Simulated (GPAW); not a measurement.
# InP: optical spectrum from first principles

Wanted: where InP starts to absorb, how strongly, and its refractive index. The cell comes from an older database entry, whose edges can differ from later determinations, mostly by under a per cent.

Calculated with GPAW 26.7.0; DFT, PBE, plane-wave PAW (GPAW data sets), scalar-relativistic, RPA, optical limit.

The database entry behind the starting cell differs from later determinations by our own check (0.1 to 0.3 % short, probably kX units), so it need not match the best structure at ambient conditions.

## (1) Starting point

The structure is cubic, space group F-43m (No. 216). Conventional cell: a = 5.861 Å, b = 5.861 Å, c = 5.861 Å, α = 90.00°, β = 90.00°, γ = 90.00°. Nearest to In lie 4 P at 2.54 Å. Nearest to P lie 4 In at 2.54 Å. Farther neighbours are not listed.

## (2) Ground state

The self-consistent density comes first; it also tells whether there is a gap, which decides the occupations and the need for a Drude term.

This step: DFT, PBE, plane-wave PAW (GPAW data sets), scalar-relativistic, ground state (GPAW 26.7.0).

Contents of gs.py:

```python
from ase import Atoms
from ase.dft.bandgap import bandgap
from gpaw import GPAW, PW, FermiDirac

atoms = Atoms(['In', 'P'],
              cell=[[0.000000000000, 2.930500000000, 2.930500000000],
                    [2.930500000000, 0.000000000000, 2.930500000000],
                    [2.930500000000, 2.930500000000, 0.000000000000]],
              scaled_positions=[[0.000000000000, 0.000000000000, 0.000000000000],
                                [0.750000000000, 0.750000000000, 0.750000000000]],
              pbc=[True, True, True])
atoms.calc = GPAW(mode=PW(500), xc='PBE', kpts={'size': (7, 7, 7), 'gamma': True},
                  occupations=FermiDirac(0.05), maxiter=150, txt='gs.txt')
print('energy (eV)', atoms.get_potential_energy())
print('Fermi level (eV)', atoms.calc.get_fermi_level())
print('valence electrons', atoms.calc.get_number_of_electrons())
print('gap (eV)', bandgap(atoms.calc, output=None)[0])
print('direct gap (eV)', bandgap(atoms.calc, direct=True, output=None)[0])
atoms.calc.write('gs.gpw')
```

Run with:

```
> OMP_NUM_THREADS=1 python gs.py
```

Numbers of over 12 decimals in the logs are rounded to 6 here.

What it wrote:

```text
__  _  _
 | _ |_)|_||  |
 |__||  | ||/\| - 26.7.0

Versions:
  Python: 3.12.14
  ASE:    3.29.0
  Numpy:  2.5.5
  Scipy:  1.18.1
  Libxc:  7.0.0

Input parameters:
  mode=PW(ecut=500.0),
  kpts=MonkhorstPack(size=(7, 7, 7), gamma=True),
  maxiter=150,
  occupations=Occupations(name='fermi-dirac', width=0.05, fixmagmom=False),
  xc=XC(name='PBE')

Diagonalizing LCAO Hamiltonian
Converting LCAO to pw mode

                     P

       In

Atoms  # Å, Bohr magnetons
|   | symbol |        x |        y |        z |    initial magnetic moments |
| 0 |     In | 0.000000 | 0.000000 | 0.000000 | ( 0.0000,  0.0000,  0.0000) |
| 1 |      P | 4.395750 | 4.395750 | 4.395750 | ( 0.0000,  0.0000,  0.0000) |

Unit cell  # Å
| periodic |        x |        y |        z |  lengths |    angles |
|      yes | 0.000000 | 2.930500 | 2.930500 | 4.144353 | 60.000000 |
|      yes | 2.930500 | 0.000000 | 2.930500 | 4.144353 | 60.000000 |
|      yes | 2.930500 | 2.930500 | 0.000000 | 4.144353 | 60.000000 |

Number of symmetries: 24
Symmetry operations  # r_c * U_cc + t_c -> r_c
|    | kind |            matrix            |
|  0 |  E   |  1, 0, 0,  0, 1, 0,  0, 0, 1 |
|  1 |  σ   |  1, 0, 0,  0, 0, 1,  0, 1, 0 |
|  2 |  σ   |  1, 0,-1,  0, 1,-1,  0, 0,-1 |
|  3 |  C3  |  1, 0,-1,  0, 0,-1,  0, 1,-1 |
|  4 |  C3  |  1,-1, 0,  0,-1, 1,  0,-1, 0 |
|  5 |  σ   |  1,-1, 0,  0,-1, 0,  0,-1, 1 |
|  6 |  σ   |  0, 1, 0,  1, 0, 0,  0, 0, 1 |
|  7 |  C3  |  0, 1, 0,  0, 0, 1,  1, 0, 0 |
|  8 |  C2  |  0, 1,-1,  1, 0,-1,  0, 0,-1 |
|  9 |  S4  |  0, 1,-1,  0, 0,-1,  1, 0,-1 |
| 10 |  C3  |  0, 0, 1,  1, 0, 0,  0, 1, 0 |
| 11 |  σ   |  0, 0, 1,  0, 1, 0,  1, 0, 0 |
| 12 |  S4  |  0, 0,-1,  1, 0,-1,  0, 1,-1 |
| 13 |  C3  |  0, 0,-1,  0, 1,-1,  1, 0,-1 |
| 14 |  S4  |  0,-1, 1,  1,-1, 0,  0,-1, 0 |
| 15 |  C2  |  0,-1, 1,  0,-1, 0,  1,-1, 0 |
| 16 |  C3  |  0,-1, 0,  1,-1, 0,  0,-1, 1 |
| 17 |  S4  |  0,-1, 0,  0,-1, 1,  1,-1, 0 |
| 18 |  S4  | -1, 1, 0, -1, 0, 1, -1, 0, 0 |
| 19 |  C3  | -1, 1, 0, -1, 0, 0, -1, 0, 1 |
| 20 |  C3  | -1, 0, 1, -1, 1, 0, -1, 0, 0 |
| 21 |  S4  | -1, 0, 1, -1, 0, 0, -1, 1, 0 |
| 22 |  σ   | -1, 0, 0, -1, 1, 0, -1, 0, 1 |
| 23 |  C2  | -1, 0, 0, -1, 0, 1, -1, 1, 0 |

BZ-sampling:
  Number of BZ points: 343
  Number of IBZ points: 20

  Monkhorst-Pack size: [7, 7, 7]
  Monkhorst-Pack shift: [0, 0, 0]

K-points  # in reciprocal-cell coordinates
|     |                                coordinates |     weight |
|   0 | (  0.00000000,   0.00000000,   0.00000000) | 0.00291545 |
|   1 | (  0.14285714,   0.14285714,   0.00000000) | 0.01749271 |
|   2 | (  0.14285714,   0.14285714,   0.14285714) | 0.02332362 |
|   3 | (  0.28571429,   0.14285714,   0.14285714) | 0.03498542 |
|   4 | (  0.28571429,   0.28571429,   0.00000000) | 0.01749271 |
|   5 | (  0.28571429,   0.28571429,   0.14285714) | 0.06997085 |
|   6 | (  0.28571429,   0.28571429,   0.28571429) | 0.02332362 |
|   7 | (  0.42857143,  -0.28571429,  -0.28571429) | 0.03498542 |
|   8 | (  0.42857143,   0.28571429,  -0.42857143) | 0.13994169 |
|   9 | (  0.42857143,   0.28571429,  -0.28571429) | 0.06997085 |
| ... |                                            |            |
|  19 | (  0.42857143,   0.42857143,   0.42857143) | 0.02332362 |

Plane wave coefficients: 1299
Cutoff: 500.0 eV

Spin-components: 1 (collinear spins)
Bands:           13
Projectors:      11
Spin-degeneracy: 2
Datatype:        complex128

Parallelization:
  kpt:    1
  domain: 1
  band:   1

Density:
  Valence electrons: 18.0
  Components: 1
  Grid points: [24 24 24]
  Charge: 0.0  # |e|

Potential:
  Grid points: [24 24 24]

species:
  In:
    name:    Indium
    id:
    Z:       49.0
    valence: 13
    core:    36
    charge:  0.0  # [|e|]
    compensation charges:
      type: gauss
      rc: 0.36  # [Å]
      lmax: 2
    cutoffs:
      filter: 2.09  # [Å]
      core: 2.48  # [Å]
    projectors
    | kind |    occ | energy [eV] | rcut [Å] |
    |   5s |  2.000 |      -8.203 |    1.185 |
    |   5p |  1.000 |      -2.521 |    1.244 |
    |   4d | 10.000 |     -18.629 |    1.148 |
    |    s |        |      19.008 |    1.185 |
    |    p |        |      24.691 |    1.244 |
    |    d |        |       8.583 |    1.148 |

    Using partial waves for In as LCAO basis

  P:
    name:    Phosphorus
    id:
    Z:       15.0
    valence: 5
    core:    10
    charge:  0.0  # [|e|]
    compensation charges:
      type: gauss
      rc: 0.30  # [Å]
      lmax: 2
    cutoffs:
      filter: 1.69  # [Å]
      core: 1.81  # [Å]
    projectors
    | kind |    occ | energy [eV] | rcut [Å] |
    |   3s |  2.000 |     -13.968 |    0.953 |
    |   3p |  3.000 |      -5.506 |    0.953 |
    |    s |        |      13.244 |    0.953 |
    |    p |        |      21.705 |    0.953 |
    |    d |        |       0.000 |    0.953 |

    Using partial waves for P as LCAO basis

Reference energy: -169278.333319  # eV

eigensolver:
  PPCG
  Converge bands: occupied
  niter=2

density mixing:
  MSR1-Mixer
  Pratt-step length: 0.05
  Maximum mixing coefficient: 0.75
  Old densities: 10
  SVD Regularization: 0.005
  Good broyden scale: 1.0
  Trust region scale: 1.0
  Backstep threshold: 4.0
  History deletion threshold: 6.0
  Fourier metric: weight=20.0, sigma=0.015

occupation numbers:
  Fermi-Dirac:
    width: 0.0500  # eV

poisson solver:
  ecut: 4000.0  # eV

xc functional:
  name: PBE with 2 nearest neighbor stencil

convergence criteria:
- Maximum [total energy] change in last 3 cyles: 0.0005 eV / valence electron
- Maximum integral of absolute [dens]ity change: 0.0001 electrons / valence electron
- Maximum integral of absolute [eigenst]ate change: 4e-08 eV^2 / valence electron
maximum number of iterations: 150

SCF iterations
|iter     |      energy | eigst |  dens |
|iter:   1||   -8.949083 | -0.31 |       |
|iter:   2||   -8.874524 | -2.09 | -1.11 |
|iter:   3||   -8.594349 | -1.55 | -1.16 |
|iter:   4||   -8.593057 | -2.99 | -1.71 |
|iter:   5||   -8.593191c| -3.74 | -2.22 |
|iter:   6||   -8.593262c| -4.98 | -2.92 |
|iter:   7||   -8.593269c| -6.07 | -3.48 |
|iter:   8||   -8.593269c| -7.11 | -4.21c|
|iter:   9||   -8.593269c| -7.63c| -5.17c|

Converged in 9 steps
SCF loop duration: 7.242 s (0.805 s/step)
Energy contributions relative to reference atoms: (reference = -169278.333319)

Energy contributions:
  Kinetic:          22.614505
  Coulomb:         -20.700697
  Zero:              0.151437
  External:          0.000000
  Xc:              -10.658511
  Entropy:          -0.000007
  Spinorbit:         0.000000
  ----------------------------
  Free energy:      -8.593273
  Extrapolated:     -8.593269

dipole moment: (-16.909770, -16.909770, -16.909770)  # |e|*Ang

Fermi level: 5.303
Eigenvalues  # (at kpt = [0.000, 0.000, 0.000])
| band index |      eig [eV] | occ [0-2] |
|          0 |        -9.181 |     2.000 |
|          1 |        -9.181 |     2.000 |
|          2 |        -9.181 |     2.000 |
|          3 |        -9.027 |     2.000 |
|          4 |        -9.027 |     2.000 |
|          5 |        -6.603 |     2.000 |
|          6 |         4.920 |     1.999 |
|          7 |         4.920 |     1.999 |
|          8 |         4.920 |     1.999 |
|          9 |         5.629 |     0.003 |
|         10 |         8.983 |     0.000 |
|         11 |         8.983 |     0.000 |
|         12 |         8.983 |     0.000 |

Gap: 0.709 eV
Transition (v -> c):
  (s=0, k=0, n=8, [0.00, 0.00, 0.00]) -> (s=0, k=0, n=9, [0.00, 0.00, 0.00])
No difference between direct/indirect transitions

--- standard output ---
energy (eV) -8.593269
Fermi level (eV) 5.303235
valence electrons 18.0
gap (eV) 0.709453
direct gap (eV) 0.709453
```

Elapsed: 8.8 s, on 1 thread of Arm Neoverse V1, shared host; peak memory 0.14 GiB.

Read-outs, printed or worked out from the files:

- energy: -8.593 eV
- Fermi energy: 5.303 eV
- gap on the k-mesh: 0.7095 eV
- direct gap on the mesh: 0.7095 eV
- electrons: 18

There is a gap, 0.71 eV on this mesh (points off the mesh can give less), so no carriers' term is needed.

## (3) Bands for the response

The response needs many more empty bands than the density does.

This step: DFT, PBE, plane-wave PAW (GPAW data sets), scalar-relativistic, bands at fixed density (GPAW 26.7.0).

Contents of nscf.py:

```python
from ase.dft.bandgap import bandgap
from gpaw import GPAW, FermiDirac

calc = GPAW('gs.gpw').fixed_density(kpts={'size': (10, 10, 10), 'gamma': True}, nbands=41, convergence={'bands': 35},
                                    occupations=FermiDirac(0.001), txt='nscf.txt')
print('gap (eV)', bandgap(calc, output=None)[0])
print('direct gap (eV)', bandgap(calc, direct=True, output=None)[0])
print('top band over the Fermi level (eV)', min(calc.get_eigenvalues(kpt=k)[34] for k in range(len(calc.get_ibz_k_points()))) - calc.get_fermi_level())
calc.write('full.gpw', mode='all')
```

Run with:

```
> OMP_NUM_THREADS=1 python nscf.py
```

What it wrote:

```text
Diagonalizing LCAO Hamiltonian
Converting LCAO to pw mode
convergence criteria:
- Maximum integral of absolute [eigenst]ate change: 4e-08 eV^2 / valence electron
maximum number of iterations: 150

SCF iterations
|iter     |      energy | eigst |  dens |
|iter:   1||             | +3.56 |       |
|iter:   2||             | +2.03 |       |
|iter:   3||             | +1.02 |       |
|iter:   4||             | +0.15 |       |
|iter:   5||             | -0.62 |       |
|iter:   6||             | -1.33 |       |
|iter:   7||             | -2.06 |       |
|iter:   8||             | -2.74 |       |
|iter:   9||             | -3.49 |       |
|iter:  10||             | -4.19 |       |
|iter:  11||             | -4.89 |       |
|iter:  12||             | -5.50 |       |
|iter:  13||             | -6.07 |       |
|iter:  14||             | -6.68 |       |
|iter:  15||             | -7.22 |       |
|iter:  16||             | -7.78c|       |
SCF steps: 16
  __  _  _
 | _ |_)|_||  |
 |__||  | ||/\| - 26.7.0

Versions:
  Python: 3.12.14
  ASE:    3.29.0
  Numpy:  2.5.5
  Scipy:  1.18.1
  Libxc:  7.0.0

Input parameters:
  mode=PW(ecut=500.0),
  convergence={'bands': 35},
  gpts=array([24, 24, 24]),
  kpts=MonkhorstPack(size=(10, 10, 10), gamma=True),
  maxiter=150,
  nbands=41,
  occupations=Occupations(name='fermi-dirac', width=0.001, fixmagmom=False),
  parallel={},
  xc=XC(name='PBE')

--- standard output ---
gap (eV) 0.709453
direct gap (eV) 0.709453
top band over the Fermi level (eV) 29.581225
```

Elapsed: 87 s, on 1 thread; peak memory 0.2 GiB.

## (4) Dielectric function, RPA

Local fields let the induced charge screen the field inside the cell, which as a rule lowers ε, most along directions where the density is uneven.

This step: DFT, PBE, plane-wave PAW (GPAW data sets), scalar-relativistic, RPA, optical limit (GPAW 26.7.0).

Contents of df.py:

```python
from gpaw.response.df import DielectricFunction

df = DielectricFunction('full.gpw', frequencies={'type': 'nonlinear', 'domega0': 0.03, 'omega2': 8},
                        ecut=60,
                        eta=0.15,
                        nbands=35,
                        txt='df.txt')
for direction in ['x']:
    df.get_dielectric_function(xc='RPA', direction=direction, filename=f'df_{direction}.csv')
```

Run with:

```
> OMP_NUM_THREADS=1 python df.py
```

What it wrote:

```text
Using integrator: PointIntegrator
NonLinearFrequencyDescriptor(from 0.000 to 49.084 eV, 463 points)
Nonperiodic BCs:  [False False False]
Using integrator: PointIntegrator
NonLinearFrequencyDescriptor(from 0.000 to 49.084 eV, 463 points)
Nonperiodic BCs:  [False False False]

Calculating chi0 body with:
    Ground state adapter containing:
    Number of spins: 1
    Number of kpoints: 1000
    Number of irreducible kpoints: 47
    Number of completely occupied states: 9
    Number of partially occupied states: 9

    Linear response parametrization:
    q_c: [0.0, 0.0, 0.0]
    Number of frequency points: 463
    Planewave cutoff: 60.0
    Number of bands: 35
    Number of planewaves: 59
    Broadening (eta): 0.15

Integrating chi0 body.

Symmetries of q_c:
    Direct symmetries (Uq -> q): 24
    Indirect symmetries (TUq -> q): 24
In total 48 allowed symmetries.

47 groups of equivalent kpoints. 95.3% reduction.

Integral kind: spectral function

Calculating chi0 optical extensions with:
    Ground state adapter containing:
    Number of spins: 1
    Number of kpoints: 1000
    Number of irreducible kpoints: 47
    Number of completely occupied states: 9
    Number of partially occupied states: 9

    Linear response parametrization:
    Number of frequency points: 463
    Planewave cutoff: 60.0
    Number of bands: 35
    Number of planewaves: 59
    Broadening (eta): 0.15
Integrating chi0 head and wings.

Symmetries of q_c:
    Direct symmetries (Uq -> q): 24
    Indirect symmetries (TUq -> q): 24
In total 48 allowed symmetries.

47 groups of equivalent kpoints. 95.3% reduction.

Integral kind: spectral function wings
```

Run time: 12 s. Hardware: 1 thread; peak memory 0.29 GiB.

Numbers from this step:

```
electronic dielectric constant ε∞, mean over x, y and z (by symmetry where fewer were run) : 11.80
centre of weight of the strongest loss peak in the window                                  : 14.54 eV
```

The Im ε, E ∥ x has structure finer than the step of the table below, so its rows give means over 0.5 eV, whole bins alone (the curve runs from 0 to 21.9 eV). Peaks (eV: height): 0.72: 4.68, 4.24: 20.1, 5.08: 14.2.

Sum at mesh points, not converged in k; values under the direct gap are tails of Lorentzian lines. Table of Im ε, E ∥ x by photon energy; means over each step:

photon energy (eV), Im ε, E ∥ x and a bar:
```
      0.5        2.1 ####
      1.0        1.9 ####
      1.5        3.0 ######
      2.0        4.3 #########
      2.5        7.9 #################
      3.0        8.3 ##################
      3.5        8.3 ##################
      4.0       13.6 ##############################
      4.5       12.4 ###########################
      5.0       12.1 ###########################
      5.5        8.1 ##################
      6.0        6.3 ##############
      6.5        5.4 ############
      7.0        4.1 #########
      7.5        3.3 #######
      8.0        2.6 #####
      8.5        2.1 ####
      9.0        1.8 ####
      9.5        1.6 ###
     10.0        1.3 ##
     10.5        1.1 ##
     11.0        0.9 #
     11.5        0.7 #
     12.0        0.6 #
     12.5        0.6 #
     13.0        0.5 #
     13.5        0.5 #
     14.0        0.4 
     14.5        0.3 
     15.0        0.3 
     15.5        0.3 
     16.0        0.3 
     16.5        0.4 
     17.0        0.4 
     17.5        0.4 
     18.0        0.3 
     18.5        0.3 
     19.0        0.3 
     19.5        0.3 
     20.0        0.3 
     20.5        0.2 
     21.0        0.2 
     21.5        0.2
```

The reflectivity at normal incidence, E ∥ x has structure finer than the step of the table below, so its rows give means over 0.5 eV, whole bins alone (the curve runs from 0 to 21.9 eV). Peaks (eV: height): 0.62: 32.8, 4.38: 53.7, 5.22: 53.9, 5.87: 51.0, 7.04: 51.0, 9.75: 49.7, 10.59: 48.0.

Sum at mesh points, not converged in k. Reflectivity at normal incidence, E ∥ x against photon energy; means over each step:

```csv
photon energy (eV),"reflectivity at normal incidence, E ∥ x (%)"
0.5,31.6
1.0,27.3
1.5,31.2
2.0,33.2
2.5,34.2
3.0,34.4
3.5,33.5
4.0,41.9
4.5,46.5
5.0,45.6
5.5,48.1
6.0,48.1
6.5,46.2
7.0,48.8
7.5,46.9
8.0,48.0
8.5,46.4
9.0,43.4
9.5,45.6
10.0,42.6
10.5,45.3
11.0,43.9
11.5,42.8
12.0,41.0
12.5,33.5
13.0,31.7
13.5,27.4
14.0,25.4
14.5,21.1
15.0,14.3
15.5,11.5
16.0,7.35
16.5,6.79
17.0,6.84
17.5,6.62
18.0,6.03
18.5,4.82
19.0,4.53
19.5,4.38
20.0,4.45
20.5,3.98
21.0,3.14
21.5,3.46
```

The Im ε, E ∥ x has structure finer than the step of the table below, so its rows give means over 0.5 eV, whole bins alone (the curve runs from 0 to 21.9 eV). Peaks (eV: height): without local fields 0.72: 4.69, 4.20: 24.7, 4.98: 17.1; with local fields 0.72: 4.68, 4.24: 20.1, 5.08: 14.2.

Sum at mesh points, not converged in k; values under the direct gap are tails of Lorentzian lines. Im ε, E ∥ x against photon energy; means over each step:

```csv
photon energy (eV),without local fields,with local fields
0.5,2.16,2.14
1.0,1.92,1.89
1.5,3.10,2.95
2.0,4.71,4.31
2.5,8.60,7.95
3.0,9.34,8.32
3.5,9.57,8.34
4.0,17.8,13.6
4.5,14.5,12.4
5.0,14.7,12.1
5.5,9.60,8.14
6.0,7.06,6.30
6.5,5.79,5.39
7.0,4.05,4.09
7.5,3.30,3.26
8.0,2.48,2.58
8.5,2.02,2.12
9.0,1.79,1.84
9.5,1.39,1.59
10.0,1.19,1.27
10.5,0.900,1.11
11.0,0.749,0.893
11.5,0.632,0.747
12.0,0.533,0.589
12.5,0.525,0.570
13.0,0.415,0.524
13.5,0.328,0.482
14.0,0.283,0.412
14.5,0.238,0.335
15.0,0.241,0.340
15.5,0.206,0.314
16.0,0.247,0.317
16.5,0.286,0.388
17.0,0.296,0.375
17.5,0.235,0.378
18.0,0.251,0.312
18.5,0.320,0.318
19.0,0.323,0.319
19.5,0.312,0.317
20.0,0.250,0.301
20.5,0.191,0.248
21.0,0.196,0.249
21.5,0.156,0.235
```

Sum at mesh points, not converged in k; values under the direct gap are tails of Lorentzian lines. Loss function −Im 1/ε at q → 0, E ∥ x against energy loss; read off at these points:

```csv
energy loss (eV),"loss function −Im 1/ε at q → 0, E ∥ x"
0.00,0
0.50,0.00970
1.00,0.0148
1.50,0.0178
2.00,0.0178
2.50,0.0559
3.00,0.0503
3.50,0.0678
4.00,0.0441
4.50,0.0892
5.00,0.0728
5.50,0.122
6.00,0.132
6.50,0.148
7.00,0.154
7.50,0.200
8.00,0.224
8.50,0.261
9.00,0.350
9.50,0.349
10.00,0.476
10.50,0.429
11.00,0.557
11.50,0.700
12.00,0.984
12.50,1.33
13.00,1.54
13.50,1.84
14.00,2.40
14.40,3.05
14.50,2.98
15.00,2.39
15.50,2.12
16.00,1.44
16.50,1.40
17.00,1.40
17.50,1.30
17.72,1.51
18.00,1.26
18.50,1.09
19.00,1.04
19.50,1.01
20.00,1.01
20.50,0.881
21.00,0.726
21.50,0.803
```

From ε follow the optical constants at some laser and lamp lines:

```csv
wavelength (nm),n,k,R (%),1/α
1550,3.08,0.585,27.4,211 nm
800,3.59,0.539,32.7,118 nm
633,3.58,0.411,32.3,123 nm
450,3.28,1.092,32.7,33 nm
405,3.34,1.343,35.3,24 nm
308,3.79,1.833,42.4,13 nm
193,1.34,2.096,45.7,7.3 nm
```

Below the direct gap, k and the depth come from the tails of the Lorentzian lines, not from transitions.

Rows near the edge hang on the gap, which this functional as a rule makes too small, and phonon-assisted absorption is left out.

## (5) Results

- electronic dielectric constant ε∞, mean over x, y and z (by symmetry where fewer were run) (RPA): 11.8
- centre of weight of the strongest loss peak in the window, first axis: 14.5 eV

In words: At this level (PBE, RPA) InP has ε∞ = 11.8 and n = 3.08 at 1550 nm. On the mesh the gap is 0.71 eV and the least direct gap 0.71 eV. Local fields change the static value along x from 12.93 to 11.80 (-9 %). Excitons and phonon-assisted transitions are missing; PBE gaps are as a rule too small, which pulls the onset down and ε∞ up. Spin-orbit coupling is left out although heavy atoms are present. The sum runs over mesh points 0.19 Å⁻¹ apart with no interpolation, so peaks are partly noise of the mesh; over so small a direct gap single mesh points weigh heavily, so ε∞, n and their changes from run to run can be far off.

[Machine, clock and banner lines and Python warnings are left out of the logs.]

[Logs are printed without paths, hosts, clocks, repeated set-up lines and the standing remarks that a program may print on its own settings, such as how far it seeks lower states.]

[Hosts, paths, dates, database ids (printed as entryN), source tags and the programs' standing remarks are cut or masked in the printed files.]
